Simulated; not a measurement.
# Angle-resolved view of monolayer H-WTe2, part 2 of 3

How far below the vacuum do the levels of monolayer H-WTe2 lie, and where along the normal do they sit? Spin–orbit coupling is left out of the bands unless a step names it.

DFT, LDA, plane-wave PAW, default files, scalar-relativistic.

So far, gap on the k-mesh (eV): step 2 (the crystal that the slab is cut from) 0.960.

## Step 4: Layer-resolved bands, DOS and potential

The main run: bands along the zone's path, the projected DOS and the planar potential.

Input file input.yaml:

```yaml
crystal:
  lattice:
    - [3.5618964626, -3.0e-10, 0.0]
    - [-1.7809482311, 3.0846928224, 0.0]
    - [0.0, 0.0, 18.5910695801]
  atoms:
    - { symbol: Te, position: [0.3333333333, 0.6666666667, 0.5945587119] }
    - { symbol: W, position: [0.0, 0.0, 0.5000156656] }
    - { symbol: Te, position: [0.3333333333, 0.6666666667, 0.4054743076] }
kpoints:
  mp_grid: { grid: [12, 12, 1] }
scf:
  occupations: { method: fermi_dirac, width: 0.02 }
  n_extra_bands: 8
hamiltonian:
  xc: lda
  pseudopotentials: { kind: paw }
output:
  forces: true
  write_potential: true
  volumetric_format: []
  efg: { contact_densities: true }
  dos:
    projected: true
    de: 0.05
    e_range: [-30, 12]
    method: { smearing: { sigma: 0.12, scheme: gaussian } }
  eigenstates:
    kpoints:
      - [0.33333333, 0.33333333, 0.0]
      - [0.31666667, 0.31666667, 0.0]
      - [0.3, 0.3, 0.0]
      - [0.28333333, 0.28333333, 0.0]
      - [0.26666667, 0.26666667, 0.0]
      - [0.25, 0.25, 0.0]
      # [... 40 more points ...]
      - [0.36666667, 0.26666667, 0.0]
      - [0.35, 0.3, 0.0]
    e_range: [-8.0, 6.0]
    unfold:
      supercell_matrix: [[1, 0, 0], [0, 1, 0], [0, 0, 1]]
      layers:
        axis: 3
        edges: [0.188262, 0.427577, 0.451734, 0.548266, 0.572423, 0.811738]
```

On the command line:

```bash
> dft run input.yaml --threads 2 --pin off --max-ram 4096MiB --backend cpu --events-out ev --progress --plain --runs-dir out
```

Numbers of over 12 decimals in the logs are rounded to 6 here.

Log:

```text
Warning: the atoms were moved onto the symmetric positions of the space group found under crystal.symmetry.tolerance 1.0e-5 (fractional; no operation is sought that the atoms, as they stand in a round, miss by more than twice it, and no atom is moved by as much as it), and the run uses the moved positions. Before a round's move an operation carried an atom to 2.09e-5 Å from where it should land, the largest such dist [...]
[...]
Crystal: 3 atoms, lattice volume = 204.267 Å³
Basis set: ecut = 420 eV, 3957 PW (Γ)
Bands: 31, of which v1, the nominal top of the filled ones, is band 23 counted from 1 (22 counted from 0)
Symmetry: 12 space group operations
[...]
k-points: 19 of 144 (time reversal used)
[...]
SCF iter   1: F=—  HF=-23784.328037 eV  |F-HF|=—  |Δ(HF+E_count)|=         —  Δρ=4.13e-3  dr2=2.63e-2  ethr=1.77e-3  ⟨swp⟩=10.3  Hψ=3219  notcnv=0
[...]
SCF iter   7: F=-23784.325014 eV  HF=-23784.325014 eV  |F-HF|=1.24e-8  |Δ(HF+E_count)|=   4.41e-7  Δρ=2.68e-6  dr2=1.88e-8  ethr=2.17e-10  ⟨swp⟩=19.1  Hψ=4825  notcnv=0
SCF 1 converged in 7 iterations: F = -23784.325014 eV  dr2 = 1.88e-8
[...]
SCF converged after 7 iterations
Free energy (F): -23784.325014 eV
[...]
Internal energy: -23784.325014 eV  (E = F + TS)
E sigma→0 (E₀):  -23784.325014 eV
Fermi energy:    1.826949 eV
[...]
--- Forces (eV/Å), atoms counted from 1 ---
  atom   1  Te    -0.00000000    -0.00000000     0.12451364
  atom   2  W      0.00000000     0.00000000     0.00000000
  atom   3  Te    -0.00000000    -0.00000000    -0.12451364
  max |Σ_I F_I| component: 5.09e-17 eV/Å
[...]
atom   1  Te V_zz =   -19.404604   η = 0.0000   by run symmetry: allowed
            electrostatic potential = -8639.857905 V   contact ρ = 1462958.024413 e/Å³
  atom   2  W  V_zz =   -22.575681   η = 0.0000   by run symmetry: allowed
            electrostatic potential = -14795.400074 V   contact ρ = 8788615.261162 e/Å³
  atom   3  Te V_zz =   -19.404604   η = 0.0000   by run symmetry: allowed
            electrostatic potential = -8639.857905 V   contact ρ = 1462958.024413 e/Å³
--- Band table (eV; the first three rows and the last of 19) ---
  k-point 0: bands = [... 19 lower, -0.3668, 0.3487, 0.3487, 1.0259, 4.4656, 4.4656, 4.8022, 4.8022, ... 4 higher]
  k-point 1: bands = [... 19 lower, -0.5502, 0.2043, 0.4582, 1.0023, 4.1257, 4.2326, 4.5958, 4.5993, ... 4 higher]
  k-point 2: bands = [... 19 lower, -0.3154, -0.1433, 0.4385, 0.8656, 3.4737, 3.7387, 4.1372, 4.8891, ... 4 higher]
  k-point 18: bands = [... 19 lower, -1.8162, -1.6993, -0.3529, 1.3548, 2.2991, 3.6598, 4.2703, 5.8507, ... 4 higher]
```

The job ended after 22 s (2 threads of Arm Neoverse V1, shared host; peak memory 0.56 GiB).

Numbers from this step:

* free energy: -23784.3250 eV
* symmetry operations: 12
* gap on the k-mesh: 0.9444 eV
* share of occupied states in no projected shell: 0.0128 of the occupied states in the window
* ionisation potential, upper face: 5.081 eV
* upper vacuum level less the lowest empty level (Kohn–Sham affinity): 4.137 eV
* ionisation potential, lower face: 5.081 eV

A(k,E), total over k along the path and E. Zero: valence-band maximum.

Ten even steps from '0' (0.02 eV⁻¹) to '9' (5.05 eV⁻¹), each cell a mean:
```
000001123212531232201333553100
100000000269897410013233332011
243221113551115544320000002542
223334566300000243332233332112
002443331000000002334433333100
221001000000000000000000000222
000000000000000000000000000000
220000000000000000000000000122
012332223333333331000122332210
000023443346665434555544200000
122220123432222455544333442211
110002224468787422321111122111
000131233431113431012333222100
555532322100000133100000013555
124323121000000002221222233321
320144310000000000245200000023
223213320000000001221222222222
443320012200000122012000011134
000000000122222100001210012210
000000000000000000000022210000
000000000000000000000000000000
000000000000000000000000000000
```
Columns: k along the path (Å⁻¹) from 0 to 2.78; rows upwards: E (eV) from -7.23 to 3.84.

A(k,E), top over k along the path and E. Zero: valence-band maximum.

Ten even steps from '0' (0.00 eV⁻¹) to '9' (1.49 eV⁻¹), each cell a mean:
```
000000122212531222100222343000
000000000269897410012123331000
122111002451014443210000001321
111112345300000232221000000011
000111220000000001222100000000
000000000000000000000000000000
000000000000000000000000000000
000000000000000000000000000000
000111112221111210000122211000
000013332222223333333322100000
112220111111211123333322342211
110002112234343211110001121111
000121122210001220001111112100
555532221000000012100000012555
123322110000000001221122222221
220133200000000000234200000022
222212210000000001211233222222
432210012100000121011001111134
000000000022222100000210012200
000000000000000000000012210000
000000000000000000000000000000
000000000000000000000000000000
```
Columns: k along the path (Å⁻¹) from 0 to 2.78; rows upwards: E (eV) from -7.23 to 3.84.

A(k,E), middle over k along the path and E. Zero: valence-band maximum.

Ten even steps from '_' (0.01 eV⁻¹) to '@' (2.39 eV⁻¹), each cell a mean:
```
__________....::::..__..::..__..::::..____------====::______
::..______________..==++==++==::______..::::::::::--::__..::
--++==::::......::==--..____--==--==--::____________--**++--
::::======++****++::__________..==----==----++++++++==..::::
__..--****==--::__________________::--==++**********++::____
==++::____..________________________________________..--++==
..________________________________________________________..
==--..________________________________________________..--==
__::======----::------------------..______......::--==--..__
________..::--::::::==**##**==::::--++****++====::__________
..........__..::--==--::::::--==**++==::--::::::--::........
....______::::::==++##@@@@@@%%++::::--::..________....__....
________::..::::::====......--==::____..::::::::::....______
::::----::::::::--::__________..--::..____________..::----::
....::::::::..::..________________::....__::::::------::....
....__..----::..____________________::----..____________....
..........::--::__________________..::..__....____..........
::::......____..::::__________..::::__....____________....::
__________________..::------::..__________..________....____
____________________________________________......__________
____________________________________________________________
____________________________________________________________
```
Columns: k along the path (Å⁻¹) from 0 to 2.78; rows upwards: E (eV) from -7.23 to 3.84.

Peaks of A(k,E) at the labelled points: for each region the eleven nearest the zero at most, each over 6 % of that point's highest, and the highest may be left out; weight and spread sum the levels within three half widths or 0.3 eV, so near peaks share levels. Peaks of the spectral function, the first 40 of 76 rows:

| point | weight on | E (eV) | A (1/eV) | weight near the peak | rms spread of levels (eV) |
| --- | --- | --- | --- | --- | --- |
| K | total | -4.97 | 3.741 | 2 | 0.118 |
| K | total | -4.75 | 3.769 | 2 | 0.118 |
| K | total | -4.05 | 3.363 | 1 | 0 |
| K | total | -3.13 | 4.829 | 2 | 0.058 |
| K | total | -1.71 | 3.249 | 1 | 0 |
| K | total | -0.01 | 3.235 | 1 | 0 |
| K | total | 0.95 | 3.242 | 1 | 0 |
| K | total | 2.31 | 3.298 | 1 | 0 |
| K | total | 2.91 | 3.312 | 1 | 0 |
| K | top | -4.97 | 1.009 | 0.513 | 0.118 |
| K | top | -4.75 | 0.92 | 0.513 | 0.118 |
| K | top | -4.05 | 0.885 | 0.263 | 0 |
| K | top | -3.07 | 1.58 | 0.626 | 0.057 |
| K | top | -1.71 | 0.837 | 0.258 | 0 |
| K | top | -0.01 | 0.302 | 0.093 | 0 |
| K | top | 2.31 | 0.785 | 0.243 | 0 |
| K | top | 2.91 | 0.32 | 0.091 | 0 |
| K | middle | -4.97 | 0.79 | 0.496 | 0.115 |
| K | middle | -4.75 | 1.08 | 0.496 | 0.115 |
| K | middle | -4.05 | 0.942 | 0.279 | 0 |
| K | middle | -3.17 | 1.574 | 0.527 | 0.04 |
| K | middle | -1.71 | 1.195 | 0.367 | 0 |
| K | middle | -0.01 | 2.469 | 0.767 | 0 |
| K | middle | 0.95 | 2.747 | 0.854 | 0 |
| K | middle | 2.31 | 1.561 | 0.464 | 0 |
| K | middle | 2.91 | 2.39 | 0.732 | 0 |
| Γ | total | -5.53 | 3.189 | 1 | 0 |
| Γ | total | -1.99 | 6.846 | 3 | 0.126 |
| Γ | total | -1.73 | 4.136 | 3 | 0.126 |
| Γ | total | -1.01 | 6.571 | 2 | 0 |
| Γ | total | -0.33 | 3.373 | 1 | 0 |
| Γ | total | 3.11 | 6.948 | 2 | 0 |
| Γ | total | 3.45 | 6.962 | 2 | 0 |
| Γ | top | -5.53 | 0.754 | 0.237 | 0 |
| Γ | top | -1.99 | 0.634 | 0.474 | 0.125 |
| Γ | top | -1.73 | 1.092 | 0.474 | 0.125 |
| Γ | top | -1.01 | 0.78 | 0.233 | 0 |
| Γ | top | -0.33 | 0.556 | 0.166 | 0 |
| Γ | top | 3.11 | 2.017 | 0.578 | 0 |
| Γ | top | 3.45 | 2.149 | 0.621 | 0 |

The DOS has structure finer than the step of the table below, so its rows give means over 1 eV, whole bins alone (the curve runs from -14.9 to 5.55 eV). Peaks (eV: height): total -1.6: 6.70, 1.9: 5.15, 2.4: 4.31, 3.9: 3.86; Te 5p -4.7: 2.13, -3.6: 2.22, -1.6: 3.92, -0.9: 2.03; W 5d -1.6: 2.40, -0.5: 2.36, 1.9: 3.57, 2.4: 2.18; Te 5s -11.5: 1.79, -11.1: 2.79; W 6s -5.3: 0.292, 3.4: 0.390, 4.3: 0.743, 5.4: 0.374.

* holds the states left over by the projection beside any projected weight of its own. The DOS by E, zero at the valence-band maximum; means over each step; values in states/eV/cell:

| E (eV) | total | Te 5p | W 5d | Te 5s | W 6s | W 6p* | Te 4d |
| --- | --- | --- | --- | --- | --- | --- | --- |
| -14 | 0 | 0 | 0 | 0 | 0 | 0 | 0 |
| -13 | 0.310 | 0.0135 | 0.00174 | 0.197 | 0.0962 | 5.2e-4 | 1.2e-5 |
| -12 | 0.918 | 0.0566 | 0.0237 | 0.704 | 0.127 | 0.00608 | 9.9e-5 |
| -11 | 2.51 | 0.0984 | 0.246 | 2.09 | 0.0578 | 0.0161 | 3.0e-4 |
| -10 | 0.267 | 0.00188 | 0.0437 | 0.221 | 3.6e-6 | 3.4e-4 | 1.5e-5 |
| -9 | 0 | 0 | 0 | 0 | 0 | 0 | 0 |
| -8 | 0 | 0 | 0 | 0 | 0 | 0 | 0 |
| -7 | 0 | 0 | 0 | 0 | 0 | 0 | 0 |
| -6 | 0.379 | 0.255 | 0.0491 | 0.0145 | 0.0551 | 0.00519 | 1.8e-4 |
| -5 | 2.01 | 1.28 | 0.459 | 0.0866 | 0.154 | 0.0277 | 0.00122 |
| -4 | 2.30 | 1.46 | 0.564 | 0.145 | 0.0908 | 0.0395 | 0.00116 |
| -3 | 2.43 | 1.47 | 0.832 | 0.0634 | 0.0261 | 0.0392 | 0.00151 |
| -2 | 2.75 | 1.48 | 1.15 | 0.0481 | 0.0175 | 0.0527 | 0.00168 |
| -1 | 3.23 | 1.78 | 1.29 | 0.0580 | 0.0190 | 0.0795 | 0.00142 |
| 0 | 0.899 | 0.236 | 0.614 | 0.00841 | 0.0146 | 0.0258 | 3.9e-4 |
| 1 | 0.453 | 0.0768 | 0.330 | 0.00229 | 0.0300 | 0.0141 | 1.7e-4 |
| 2 | 3.82 | 1.10 | 2.38 | 0.0708 | 0.0936 | 0.168 | 0.00171 |
| 3 | 1.97 | 0.872 | 0.764 | 0.0613 | 0.0907 | 0.184 | 0.00120 |
| 4 | 2.60 | 1.04 | 0.795 | 0.0799 | 0.271 | 0.408 | 0.00127 |
| 5 | 1.42 | 0.141 | 0.0610 | 0.0276 | 0.205 | 0.986 | 2.7e-4 |

Sums over each group's atoms; a table of it gives point samples, which can step over narrow peaks. Table of DOS of the group by E, zero at the valence-band maximum; 7 of 8 lines; values in states/eV:

| E (eV) | layer 2: W 5d | layer 1: Te 5p | layer 3: Te 5p | layer 1: Te 5s | layer 3: Te 5s | layer 2: W 6s | layer 1: Te 4d |
| --- | --- | --- | --- | --- | --- | --- | --- |
| -14 | 0 | 0 | 0 | 0 | 0 | 0 | 0 |
| -13 | 0.00106 | 0.00606 | 0.00606 | 0.128 | 0.128 | 0.139 | 3.5e-6 |
| -12 | 0.0208 | 0.0334 | 0.0334 | 0.314 | 0.314 | 0.165 | 5.1e-5 |
| -11 | 0.248 | 0.0659 | 0.0659 | 1.24 | 1.24 | 0.0804 | 2.1e-4 |
| -10 | 1.2e-5 | 0 | 0 | 3.0e-5 | 3.0e-5 | 0 | 0 |
| -9 | 0 | 0 | 0 | 0 | 0 | 0 | 0 |
| -8 | 0 | 0 | 0 | 0 | 0 | 0 | 0 |
| -7 | 0 | 0 | 0 | 0 | 0 | 0 | 0 |
| -6 | 0.0159 | 0.0500 | 0.0500 | 0.00222 | 0.00222 | 0.0224 | 2.8e-5 |
| -5 | 0.260 | 0.375 | 0.375 | 0.0322 | 0.0322 | 0.138 | 4.5e-4 |
| -4 | 0.383 | 0.648 | 0.648 | 0.0939 | 0.0939 | 0.160 | 4.7e-4 |
| -3 | 0.720 | 0.989 | 0.989 | 0.0290 | 0.0290 | 0.0156 | 7.6e-4 |
| -2 | 0.840 | 0.381 | 0.381 | 0.00560 | 0.00560 | 0.00174 | 7.0e-4 |
| -1 | 0.944 | 0.785 | 0.785 | 0.0150 | 0.0150 | 0.0218 | 6.7e-4 |
| 0 | 0.169 | 0.0179 | 0.0179 | 7.7e-5 | 7.7e-5 | 0.00286 | 2.8e-5 |
| 1 | 0.109 | 0.00272 | 0.00272 | 4.5e-6 | 4.5e-6 | 0.0168 | 1.9e-5 |
| 2 | 2.86 | 0.492 | 0.492 | 0.0188 | 0.0188 | 0.174 | 6.4e-4 |
| 3 | 0.656 | 0.355 | 0.355 | 0.0381 | 0.0381 | 0.0897 | 4.9e-4 |
| 4 | 1.46 | 0.840 | 0.840 | 0.0664 | 0.0664 | 0.0163 | 7.7e-4 |
| 5 | 0.0450 | 0.0605 | 0.0605 | 0.00951 | 0.00951 | 0.191 | 1.3e-4 |

This run's widths, added to any smearing of the DOS itself: Gaussian 0.35 eV, Lorentzian 0.05 eV plus 0.08 an eV of depth. The intensity by binding energy, zero at the valence-band maximum; values in % of the maximum within 13 eV:

| binding energy (eV) | 21.2 eV | 100 eV | 1486.7 eV | 2150 eV | 5414.7 eV |
| --- | --- | --- | --- | --- | --- |
| -1 | 1.34 | 1.51 | 1.47 | 1.47 | 1.50 |
| 0 | 20.7 | 18.9 | 19.8 | 19.6 | 18.0 |
| 1 | 71.0 | 73.7 | 74.2 | 74.2 | 73.6 |
| 2 | 58.6 | 58.9 | 59.7 | 59.5 | 57.8 |
| 3 | 55.4 | 60.5 | 60.0 | 60.0 | 61.0 |
| 4 | 40.6 | 49.7 | 47.7 | 48.1 | 51.3 |
| 5 | 31.4 | 38.2 | 37.0 | 37.3 | 39.9 |
| 6 | 7.75 | 10.4 | 9.86 | 10.0 | 11.2 |
| 7 | 1.70 | 3.13 | 2.66 | 2.72 | 3.24 |
| 8 | 1.01 | 3.12 | 2.35 | 2.44 | 3.18 |
| 9 | 1.08 | 5.57 | 3.89 | 4.07 | 5.63 |
| 10 | 3.25 | 20.8 | 14.1 | 14.8 | 20.9 |
| 11 | 6.67 | 58.5 | 38.9 | 41.1 | 59.0 |
| 12 | - | 30.0 | 19.8 | 21.0 | 31.0 |
| 13 | - | 11.8 | 7.84 | 8.35 | 12.5 |
| 14 | - | 3.81 | 2.57 | 2.72 | 3.98 |

Maxima picked by a test of local sharpness, so broad peaks and shoulders can be missing; peaks within 0.45 eV of a curve's cut are left out. Valence peaks, by row:

| photon energy (eV) | binding energy (eV) | height (% of the maximum within 13 eV) | main shell | its share (%) |
| --- | --- | --- | --- | --- |
| 21.2 | 10.73 | 7.536 | W 5d | 87.48 |
| 21.2 | 4.578 | 41.25 | W 5d | 55.83 |
| 21.2 | 3.578 | 52.4 | W 5d | 59.2 |
| 21.2 | 2.578 | 66.75 | W 5d | 69.71 |
| 21.2 | 1.528 | 94.47 | W 5d | 65.93 |
| 21.2 | 0.5778 | 100 | W 5d | 82.45 |
| 100 | 10.98 | 58.78 | Te 5s | 87.86 |
| 100 | 4.578 | 47.99 | Te 5p | 51.68 |
| 100 | 3.628 | 62.18 | Te 5p | 47.23 |
| 100 | 2.628 | 68.57 | W 5d | 55.18 |
| 100 | 1.528 | 100 | W 5d | 51.05 |
| 100 | 0.5778 | 94.17 | W 5d | 71.75 |
| 1487 | 10.93 | 39.12 | Te 5s | 80.35 |
| 1487 | 4.578 | 46.85 | Te 5p | 50.24 |
| 1487 | 3.628 | 60.07 | Te 5p | 46.39 |
| 1487 | 2.628 | 69.13 | W 5d | 59.25 |
| 1487 | 1.528 | 100 | W 5d | 55.27 |
| 1487 | 0.5778 | 97.52 | W 5d | 75.02 |
| 2150 | 10.98 | 41.26 | Te 5s | 81.65 |
| 2150 | 4.578 | 47.11 | Te 5p | 50.72 |
| 2150 | 3.628 | 60.43 | Te 5p | 46.81 |
| 2150 | 2.628 | 69 | W 5d | 58.51 |
| 2150 | 1.528 | 100 | W 5d | 54.47 |
| 2150 | 0.5778 | 96.89 | W 5d | 74.41 |
| 5415 | 10.98 | 59.19 | Te 5s | 87.74 |
| 5415 | 4.578 | 49.36 | Te 5p | 55.25 |
| 5415 | 3.628 | 63.55 | Te 5p | 50.81 |
| 5415 | 2.628 | 67.93 | W 5d | 51.07 |
| 5415 | 1.528 | 100 | Te 5p | 48.13 |
| 5415 | 0.5778 | 90.93 | W 5d | 68.14 |

From the valence-band maximum. Planar mean, electrostatic potential against z:

| z (Å) | planar mean, electrostatic potential (eV) |
| --- | --- |
| 0.0 | 5.08 |
| 0.5 | 5.08 |
| 1.0 | 5.08 |
| 1.5 | 5.08 |
| 2.0 | 5.08 |
| 2.5 | 5.08 |
| 3.0 | 5.08 |
| 3.5 | 5.08 |
| 4.0 | 5.08 |
| 4.5 | 5.07 |
| 5.0 | 5.03 |
| 5.5 | 4.86 |
| 6.0 | 4.17 |
| 6.5 | 1.33 |
| 7.0 | -2.89 |
| 7.5 | 0.326 |
| 8.0 | -3.58 |
| 8.5 | -5.66 |
| 9.0 | -11.4 |
| 9.5 | -12.3 |
| 10.0 | -6.33 |
| 10.5 | -4.32 |
| 11.0 | 0.363 |
| 11.5 | -2.43 |
| 12.0 | 0.253 |
| 12.5 | 3.93 |
| 13.0 | 4.79 |
| 13.5 | 5.01 |
| 14.0 | 5.06 |
| 14.5 | 5.08 |
| 15.0 | 5.08 |
| 15.5 | 5.08 |
| 16.0 | 5.08 |
| 16.5 | 5.08 |
| 17.0 | 5.08 |
| 17.5 | 5.08 |
| 18.0 | 5.08 |

Shapes are the site's partial DOS without matrix elements, which overweights lines from ligand s bands. The intensity, W L-beta5 by emission energy less the core level's binding energy, zero at the valence-band maximum; read off at these points:

| emission energy less the core level's binding energy (eV) | intensity, W L-beta5 (% of the unpolarised maximum) |
| --- | --- |
| -14.50 | 8.19 |
| -14.00 | 9.16 |
| -13.50 | 10.3 |
| -13.00 | 11.6 |
| -12.50 | 13.0 |
| -12.00 | 14.5 |
| -11.50 | 15.9 |
| -11.00 | 17.3 |
| -10.50 | 18.5 |
| -10.00 | 19.6 |
| -9.50 | 20.8 |
| -9.00 | 22.3 |
| -8.50 | 24.3 |
| -8.00 | 26.9 |
| -7.50 | 30.3 |
| -7.00 | 34.8 |
| -6.50 | 40.2 |
| -6.00 | 46.7 |
| -5.50 | 54.0 |
| -5.00 | 62.0 |
| -4.50 | 70.2 |
| -4.00 | 78.2 |
| -3.50 | 85.8 |
| -3.00 | 92.3 |
| -2.50 | 97.2 |
| -2.00 | 99.7 |
| -1.75 | 100.0 |
| -1.50 | 99.4 |
| -1.00 | 95.7 |
| -0.50 | 88.7 |
| 0.00 | 79.1 |
| 0.50 | 68.3 |
| 1.00 | 57.6 |

Sums over each group's atoms; left-over states aren't shared out by site. Site centres, by row:

| group | element | shell | occupied states | centre of occupied part (eV) | centre up to the window's top (eV) |
| --- | --- | --- | --- | --- | --- |
| layer 1 | Te | 5s | 1.817 | -10.32 | -9.454 |
| layer 1 | Te | 5p | 4.065 | -3.031 | -1.294 |
| layer 1 | Te | 4d | 0.003992 | -3.218 | -0.9351 |
| layer 2 | W | 6s | 0.6577 | -7.601 | -1.574 |
| layer 2 | W | 5d | 5.277 | -2.692 | -0.3562 |
| layer 3 | Te | 5s | 1.817 | -10.32 | -9.454 |
| layer 3 | Te | 5p | 4.065 | -3.031 | -1.294 |
| layer 3 | Te | 4d | 0.003992 | -3.218 | -0.9351 |

Window up to 5.5 eV. Shell moments, by row:

| element | shell | occupied states an atom | centre of occupied part (eV) | rms width of occupied part (eV) | centre up to the window's top (eV) | rms width up to the window's top (eV) |
| --- | --- | --- | --- | --- | --- | --- |
| Te | 5s | 1.817 | -10.32 | 2.644 | -9.454 | 4.211 |
| Te | 5p | 4.065 | -3.031 | 1.95 | -1.294 | 3.242 |
| W | 6s | 0.6577 | -7.601 | 4.092 | -1.574 | 6.463 |
| W | 6p* | 0.2927 | -3.02 | 2.833 | 3.53 | 2.873 |
| W | 5d | 5.277 | -2.692 | 2.511 | -0.3562 | 3.237 |

The spectra weight each projected shell by its atomic cross section (Dirac–Hartree–Slater) and angular factor, for linear light with the analyser at 54.7° from the polarisation. Broadening, on top of any smearing of the DOS itself: a Gaussian of 0.35 eV and a Lorentzian of 0.05 eV plus 0.08 times the binding energy (full widths), Fermi edge at 77 K. Each atom is damped by exp[−depth/(λ cos θ)], θ = 75° from the normal, λ from the universal curve. Curves are cut 10 eV under the photon energy, above any shell that the free atom's threshold puts out of reach, or at the lower edge of the window: 11.2 eV at 21.2 eV, 14.9 eV at 100 eV, 14.9 eV at 1486.7 eV, 14.9 eV at 2150 eV and 14.9 eV at 5414.7 eV. A star in tables and legends marks shells that hold the states left over by the projection (1.3 % of the filled ones), a stand-in for orbitals that the files don't project on. Dipole terms alone, which is rough above 3 keV; no background, satellites or final-state effects.

How the area divides among the shells (%):

| shell | 21.2 eV | 100 eV | 1486.7 eV | 2150 eV | 5414.7 eV |
| --- | --- | --- | --- | --- | --- |
| Te 5s | 0.2 | 28.7 | 19.4 | 20.5 | 28.7 |
| Te 5p | 32.1 | 31.0 | 32.5 | 32.6 | 33.8 |
| W 6s | 0.0 | 0.6 | 1.0 | 1.1 | 1.8 |
| W 5d | 67.5 | 38.9 | 46.7 | 45.4 | 35.4 |

(Part 2 of 3 ends here.)

[Logs are printed without paths, hosts, clocks, repeated set-up lines and the standing remarks that a program may print on its own settings, such as how far it seeks lower states.]

[Hosts, paths, dates, database ids (printed as entryN), source tags and the programs' standing remarks are cut or masked in the printed files.]

[Maps of the electrostatic potential energy from the program leave out the sawtooth potential of an applied field or a dipole correction, so their vacuum need not be flat; work functions include it.]
